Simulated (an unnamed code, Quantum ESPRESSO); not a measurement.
# H4C (I-43m): phonons by level of theory, part 4 of 4

Wanted: the same phonon run on H4C (I-43m) at several levels.

Quantum ESPRESSO 7.5; DFT LDA, scalar-relativistic, plane waves, JTH PAW pseudopotentials.

So far, highest optical zone-centre mode (no LO-TO term) (cm⁻¹): step 6 (modes with the sum rule, LDA JTH, Quantum ESPRESSO) 3056; step 10 (LDA PseudoDojo norm-conserving, cutoff 74 Ry) 3054.

### 12. Cross-check with the unnamed code

The same cell goes through another code, with its own cutoff. The potentials differ. Its k mesh is centred on Γ.

This step: DFT LDA, scalar-relativistic, plane waves, PseudoDojo norm-conserving pseudopotentials (unnamed code).

Contents of input.yaml:

```yaml
crystal:
  lattice:
    - [2.1263653, 2.1263653, 2.1263653]
    - [-2.1263653, 2.1263653, 2.1263653]
    - [-2.1263653, -2.1263653, 2.1263653]
  atoms:
    - { symbol: H, position: [0.0, 0.0, 0.2987415366] }
    - { symbol: H, position: [0.0, 0.7012584634, 0.0] }
    - { symbol: H, position: [0.7012584634, 0.2987415366, 0.7012584634] }
    - { symbol: H, position: [0.2987415366, 0.0, 0.0] }
    - { symbol: C, position: [0.0, 0.0, 0.0] }
kpoints:
  mp_grid: { grid: [8, 8, 8] }
hamiltonian:
  xc: lda
  pseudopotentials: { kind: nc, accuracy: standard }
scf:
  occupations: { method: fixed }
output:
  eigenvalues: true
phonons:
  method: dfpt
  dielectric: true
  rigid_motions: translations
  raman: true
```

The run is started by

```console
$ dft run input.yaml --threads 4 --pin off --max-ram 8192MiB --backend cpu --events-out ev --progress --plain --runs-dir out
```

What it wrote:

```text
Engine: dft, aarch64-unknown-linux-gnu
Pseudopotentials: kind: nc
Pseudopotential: H, nc, valence charge 1, recommended cutoff 1006.821291 eV (normal), H.nc.paw (PseudoDojo's, or run here from an input of PseudoDojo's; its table is named by hamiltonian.pseudopotentials.accuracy)
Pseudopotential: C, nc, valence charge 4, recommended cutoff 1115.666836 eV (normal), C.nc.paw (PseudoDojo's, or run here from an input of PseudoDojo's; its table is named by hamiltonian.pseudopotentials.accuracy)
Functional definition: SPW92
  exchange = slater_x
  correlation = pw_c
Crystal: 5 atoms, lattice volume = 38.457 Å³
Basis set: ecut = 1115.666836 eV, 3319 PW (Γ), exchange–correlation on 90×90×90 points (8 copies of the dense FFT grid, shifted against one another)
Bands: 9, of which v1, the nominal top of the filled ones, is band 4 counted from 1 (3 counted from 0)
Symmetry: 24 space group operations
k-points: 150 of 512 (irreducible under 2 space group operations, time reversal used)
Non-local potential: H, projectors of the file, l = 0: 2, l = 1: 1
Non-local potential: C, projectors of the file, l = 0: 2, l = 1: 2
Initial density: superposition of atomic densities (chi_scale 0.1, normalization cell, long waves kept (reshape's long-wave potential 0.01 eV rms))
Initial wavefunctions: pseudopotential atomic-orbital guess
Functional: x = slater, c = lda
SCF iter   1: F=—  HF=-230.632652 eV  |F-HF|=—  |Δ(HF+E_count)|=         —  Δρ=1.36e-1  dr2=8.55e0  ethr=3.10e-3  ⟨swp⟩=6.0  Hψ=9197  notcnv=0  defer=332
preconditioner: auto → none  [insulator: Δε(μ)=9.716 eV  Ē_g=17.265 eV  n_scr=12 (ndim 8)  ℏωp=16.9 eV  f_vac=0.000  ε∞_Penn≈2.0]
SCF iter   2: F=—  HF=-227.825879 eV  |F-HF|=—  |Δ(HF+E_count)|=    2.81e0  Δρ=6.05e-2  dr2=7.59e-1  ethr=3.10e-3  ⟨swp⟩=4.9  Hψ=4696  notcnv=0  defer=421
SCF iter   3: F=—  HF=-227.601839 eV  |F-HF|=—  |Δ(HF+E_count)|=   2.24e-1  Δρ=2.25e-2  dr2=1.03e-1  ethr=3.10e-3  ⟨swp⟩=2.6  Hψ=2384  notcnv=0  defer=415
SCF iter   4: F=—  HF=-227.564871 eV  |F-HF|=—  |Δ(HF+E_count)|=   3.70e-2  Δρ=2.53e-3  dr2=1.62e-3  ethr=1.28e-3  ⟨swp⟩=2.0  Hψ=1645  notcnv=0  defer=398
SCF iter   5: F=—  HF=-227.564438 eV  |F-HF|=—  |Δ(HF+E_count)|=   4.33e-4  Δρ=2.58e-4  dr2=1.28e-5  ethr=2.02e-5  ⟨swp⟩=2.4  Hψ=2129  notcnv=0  defer=439
SCF iter   6: F=—  HF=-227.564435 eV  |F-HF|=—  |Δ(HF+E_count)|=   2.77e-6  Δρ=4.20e-5  dr2=3.54e-7  ethr=1.60e-7  ⟨swp⟩=2.5  Hψ=1823  notcnv=0  defer=365
SCF iter   7: F=—  HF=-227.564446 eV  |F-HF|=—  |Δ(HF+E_count)|=   1.11e-5  Δρ=3.48e-6  dr2=2.01e-9  ethr=4.43e-9  ⟨swp⟩=2.3  Hψ=1876  notcnv=0  defer=172
SCF iter   8: F=—  HF=-227.564446 eV  |F-HF|=—  |Δ(HF+E_count)|=  1.43e-10  Δρ=9.49e-7  dr2=1.67e-10  ethr=1.25e-12  ⟨swp⟩=15.1  Hψ=10480  notcnv=0
SCF iter   9: F=-227.564446 eV  HF=-227.564446 eV  |F-HF|=8.53e-14  |Δ(HF+E_count)|=  4.16e-11  Δρ=2.71e-8  dr2=6.20e-14  ethr=1.25e-12  ⟨swp⟩=7.0  Hψ=5323  notcnv=0
SCF 1 converged in 9 iterations: F = -227.564446 eV  dr2 = 6.20e-14
DFPT response loops at Γ: preconditioner auto → none (the input reference at scf.mixing.eps_inf says where Resta's filter doesn't serve); β = 0.50; Broyden in place of MSR1
── the response to a field inside a basis, on 8×8×8 k-points: an SCF that follows is theirs, and a resumed run solves both again ──
Bands: 5, of which v1, the nominal top of the filled ones, is band 4 counted from 1 (3 counted from 0)
k-points: 26 of 512 (time reversal used)
Initial density: handed on by an earlier stage of this run
Initial wavefunctions: pseudopotential atomic-orbital guess (no wavefunctions were taken with the density)
Eigensolver: Dense (26 Hₖ)
SCF iter   1: F=—  HF=-227.563758 eV  |F-HF|=—  |Δ(HF+E_count)|=         —  Δρ=5.11e-5  dr2=1.83e-7  ethr=1.00e-1
preconditioner: auto → none  [insulator: Δε(μ)=7.854 eV  Ē_g=12.445 eV  n_scr=12 (ndim 8)  ℏωp=16.9 eV  f_vac=0.000  ε∞_Penn≈2.9]
SCF iter   2: F=—  HF=-227.563758 eV  |F-HF|=—  |Δ(HF+E_count)|=   1.34e-7  Δρ=2.56e-5  dr2=3.99e-8  ethr=2.29e-9
SCF iter   3: F=—  HF=-227.563758 eV  |F-HF|=—  |Δ(HF+E_count)|=   4.95e-8  Δρ=6.05e-6  dr2=8.78e-9  ethr=4.98e-10
SCF iter   4: F=-227.563758 eV  HF=-227.563758 eV  |F-HF|=2.27e-12  |Δ(HF+E_count)|=  8.88e-10  Δρ=1.49e-7  dr2=3.24e-12  ethr=1.10e-10
SCF 1 converged in 4 iterations: F = -227.563758 eV  dr2 = 3.24e-12
DFPT response loops at Γ: mixed as the last ones told, above
DFPT response loops at Γ: mixed as the last ones told, above
DFPT response loops at Γ: mixed as the last ones told, above
SCF converged after 9 iterations
Free energy (F): -227.564446 eV
Harris-Foulkes:  -227.564446 eV  (|F-HF|=8.53e-14)
Internal energy: -227.564446 eV  (E = F + TS)
E sigma→0 (E₀):  -227.564446 eV
Fermi energy:    -4.337683 eV
--- Per-component energies (eV) ---
  E_band       = -57.769942
  E_kinetic    = 176.041389
  E_local      = -262.811597  (includes V_loc(G=0)·N_el)
  E_nonlocal   = -19.979604
  E_hartree    = 80.713555
  E_xc         = -95.318826
  E_vxc        = -112.447241  (∫ρ·V_xc dr)
  E_ewald      = -106.209363
  E_smearing   = -0.000000  (= −TS)
  E_closure    = -0.000000  (closes the sum)
  Σ components = -227.564446   (vs F -227.564446, Δ=0.00e0)
--- Band table (eV; the first three rows and the last of 150) ---
  k-point 0: bands = ["-13.6725", "-4.3377", "-4.3377", "-4.3377", "3.2503", "7.6658", "7.6658", "7.6658", "13.4533"]
  k-point 1: bands = ["-13.5640", "-4.6993", "-4.4596", "-4.3467", "3.6267", "7.3095", "7.5396", "8.1637", "11.7680"]
  k-point 2: bands = ["-13.2783", "-5.5153", "-4.7325", "-4.3691", "4.3560", "6.6445", "7.2412", "9.5166", "11.4613"]
  k-point 149: bands = ["-12.2047", "-5.9336", "-5.9336", "-5.9336", "5.4041", "5.4041", "10.6648", "10.6648", "10.6648"]
--- Phonons (Γ-DFPT): 2 representative perturbations + reference, on 150 of 512 k-points (Σ response iterations 8) ---
  k mesh reduced under 2 symmetry operations, with k and −k counted as one. Each operation leaves every solved perturbation unchanged. A smaller set is not considered because the run solves the response to a homogeneous field
  ASR residual: 1.733e-5 → 0.000e0 eV/Å²; symmetrization residual: 1.957e-7 eV/Å²
  ASR residual per site (eV/Å²): 5.75e-6 5.75e-6 5.75e-6 5.75e-6 1.73e-5
  Γ frequencies (cm⁻¹): 0.00 0.00 0.00 211.96 211.96 211.96 1237.56 1237.56 1237.56 1435.70 1435.70 2908.09 3052.86 3052.86 3052.86
  ε∞ (high-frequency dielectric tensor):
        2.198237     0.000000     0.000000
       -0.000000     2.198237     0.000000
        0.000000     0.000000     2.198237
  ε⁰ (static dielectric tensor: ions relaxed, cell fixed):
        2.227288     0.000000     0.000000
        0.000000     2.227288     0.000000
        0.000000     0.000000     2.227288
  ε⁰ − ε∞ (ionic part):
        0.029051     0.000000     0.000000
        0.000000     0.029051     0.000000
        0.000000     0.000000     0.029051
  softest optical mode at Γ: 211.96 cm⁻¹; the repairs (sum rule, projections) moved no ω² at Γ by more than (1.64 cm⁻¹)²
  Born effective charges Z* (e; rows j = field, columns β = displacement):
    site 0:
         0.06787   -0.03637    0.03637
        -0.03637    0.06787    0.03637
         0.03637    0.03637    0.06787
    site 1:
         0.06787    0.03637    0.03637
         0.03637    0.06787   -0.03637
         0.03637   -0.03637    0.06787
    site 2:
         0.06787    0.03637   -0.03637
         0.03637    0.06787    0.03637
        -0.03637    0.03637    0.06787
    site 3:
         0.06787   -0.03637   -0.03637
        -0.03637    0.06787   -0.03637
        -0.03637   -0.03637    0.06787
    site 4:
        -0.27148   -0.00000   -0.00000
         0.00000   -0.27148   -0.00000
         0.00000    0.00000   -0.27148
  Z* charge neutrality: 2.616e-5 e pre-enforcement
  k-mesh period / interband length: 29.5 Å / 1.04 Å = 28.24 at k = (0.0000, 0.0000, 0.0000), direct gap 7.588 eV — 14 or more, which is no proof of convergence
  Raman tensors (in the event stream and the table raman_tensors.tsv): an entry may err by 3.1e-3 Å², one of the second-order susceptibility by 2.7e-4 pm/V (basis, points and sum rule); their sum over the sites missed zero by 2.127e-5 Å² ahead of its enforcement
  optical modes at Γ without the LO–TO term, one row a degenerate level:
      ω (cm⁻¹)  modes    IR ((D/Å)²/amu)  static Raman (Å⁴/amu)  depolarisation
        211.96      3             0.0000                 0.0000               —
       1237.56      3             2.4049                 1.8599           0.750
       1435.70      2             0.0000                 8.9633           0.750
       2908.09      1             0.0000               865.8719           0.000
       3052.86      3             0.0114               625.1052           0.750
  optical modes at Γ + LO–TO along q̂ = [1.0000, 0.0000, 0.0000]:
      ω (cm⁻¹)  modes    IR ((D/Å)²/amu)  static Raman (Å⁴/amu)  depolarisation
        211.96      3             0.0000                 0.0000               —
       1237.56      2             1.6033                 1.2399           0.750
       1245.71      1             0.8016                 0.5638           0.750
       1435.70      2             0.0000                 8.9633           0.750
       2908.09      1             0.0000               865.8719           0.000
       3052.86      2             0.0076               416.7368           0.750
       3052.87      1             0.0038               208.3050           0.750
  optical modes at Γ + LO–TO along q̂ = [0.0000, 1.0000, 0.0000]:
      ω (cm⁻¹)  modes    IR ((D/Å)²/amu)  static Raman (Å⁴/amu)  depolarisation
        211.96      3             0.0000                 0.0000               —
       1237.56      2             1.6033                 1.2399           0.750
       1245.71      1             0.8016                 0.5638           0.750
       1435.70      2             0.0000                 8.9633           0.750
       2908.09      1             0.0000               865.8719           0.000
       3052.86      2             0.0076               416.7368           0.750
       3052.87      1             0.0038               208.3050           0.750
  optical modes at Γ + LO–TO along q̂ = [0.0000, 0.0000, 1.0000]:
      ω (cm⁻¹)  modes    IR ((D/Å)²/amu)  static Raman (Å⁴/amu)  depolarisation
        211.96      3             0.0000                 0.0000               —
       1237.56      2             1.6033                 1.2399           0.750
       1245.71      1             0.8016                 0.5638           0.750
       1435.70      2             0.0000                 8.9633           0.750
       2908.09      1             0.0000               865.8719           0.000
       3052.86      2             0.0076               416.7368           0.750
       3052.87      1             0.0038               208.3050           0.750
```

Run time: 60 s. Hardware: 4 threads of Arm Neoverse V1, shared host; peak memory 1.1 GiB; 3.8 min of CPU time.

This step gave:

- sum-rule residual before enforcement: 1.73e-5 eV/Å²
- miss of the charge sum rule: 2.62e-5 e
- highest optical zone-centre mode (no LO-TO term): 3053 cm⁻¹
- lowest optical zone-centre mode: 212.0 cm⁻¹
- largest Born charge in size (third of the trace): 0.2715 e
- highest mode moved by the LO-TO term: 1246 cm⁻¹

Transverse modes. Infrared lines, with heights relative to the strongest:

```
position (cm⁻¹)  label  IR intensity ((D/Å)²/amu), degenerate modes summed, relative
            212     T1                                                           0.0
           1238     T2                                                           100
           1436      E                                                           0.0
           2908     A1                                                           0.0
           3053     T2                                                           0.5
```

Activity x (w_L - w)^4 (n + 1)/w, 532 nm, 300 K. Lines of the Raman spectrum (strongest = 100):

```
position (cm⁻¹)  label  Stokes intensity, strongest 100
            212     T1                              0.0
           1238     T2                              0.8
           1436      E                              3.0
           2908     A1                              100
           3053     T2                               66
```

### 13. The two compared: QE JTH and the unnamed code, PseudoDojo

Numbers from this step:

```yaml
root_mean_square_difference: 3.73 cm⁻¹
largest_difference: 6.97 cm⁻¹
```

The 12 of 12 modes that differ most. Frequencies side by side:

```
q (reciprocal lattice)  mode  QE JTH (cm⁻¹)  unnamed, PseudoDojo (cm⁻¹)
                 0 0 0     4            207                        212
                 0 0 0     5            207                        212
                 0 0 0     6            207                        212
                 0 0 0     7           1236                       1238
                 0 0 0     8           1236                       1238
                 0 0 0     9           1236                       1238
                 0 0 0    10           1435                       1436
                 0 0 0    11           1435                       1436
                 0 0 0    12           2915                       2908
                 0 0 0    13           3056                       3053
                 0 0 0    14           3056                       3053
                 0 0 0    15           3056                       3053
```

The two runs side by side. Further quantities:

```
                                                                               quantity  QE JTH  unnamed, PseudoDojo
                                                                                mean ε∞   2.202               2.198
largest Born charge in size (e; the first before, the second after the charge sum rule)    0.26               0.272
```

At the zone centre the largest difference (acoustic modes at Γ apart) is 0.2 % of the highest mode; the largest Born charge differs by 4.4 %.

### 14. Summary of results

```yaml
space_group_after_relaxation: I-43m
volume_per_atom: 7.69 Å³
gap_on_the_k_mesh: 7.58 eV
highest_optical_zone_centre_mode_no_lo_to_term: 3056 cm⁻¹
lowest_optical_zone_centre_mode: 207.0 cm⁻¹
highest_mode_moved_by_the_lo_to_term: 1244 cm⁻¹
mean_high_frequency_dielectric_constant: 2.20
largest_born_charge_in_size_third_of_the_trace: 0.260 e
mean_static_dielectric_constant: 2.23
imaginary_optical_modes_at_the_zone_centre_first_level_no_q_mesh_in_this_session: none
highest_listed_optical_mode_lda_with_jth_paw: 3056 cm⁻¹
highest_listed_optical_mode_lda_with_pseudodojo_nc: 3054 cm⁻¹
largest_difference_from_dft_pseudodojo: 6.97 cm⁻¹
```

In words: All levels share one cell and span 0.1 % in the highest listed mode, with one functional throughout. Left out of this account: BLYP with SPMS NC, since it is gradient-corrected and no frozen-mode check or second program bears its response out; Wu-Cohen GGA with PseudoDojo NC, since it is gradient-corrected and no frozen-mode check or second program bears its response out; vdW-DF2 with JTH PAW, since it is gradient-corrected and no frozen-mode check or second program bears its response out. What is said of the levels holds for those shown. At the LDA level the optical modes of H4C (I-43m) at the zone centre (no LO-TO term) run from 207 to 3056 cm⁻¹. Along the directions run, the highest mode that the macroscopic field moves lies at 1244 cm⁻¹. Lattice motion raises the mean dielectric constant from 2.202 to 2.231. Of the 12 optical modes, 3 are silent, 6 are both infrared and Raman active and 3 are Raman active alone. QE JTH and the unnamed code, PseudoDojo differ by 3.7 cm⁻¹ in the root mean square and by 7.0 cm⁻¹ at most, 0.2 % of the highest mode compared (acoustic modes at Γ left out); the two use different potentials, and the cell was not relaxed for the second set. These are harmonic frequencies at zero temperature: anharmonic shifts and linewidths and thermal expansion are left out. The structure comes from a database and need not be the phase that is stable at ambient conditions.

[Host names and launcher messages were left out of these logs when they were recorded.]

[Logs are printed without paths, hosts, clocks, repeated set-up lines and the standing remarks that a program may print on its own settings, such as how far it seeks lower states.]

[Hosts, paths, dates, database ids (printed as entryN), source tags and the programs' standing remarks are cut or masked in the printed files.]
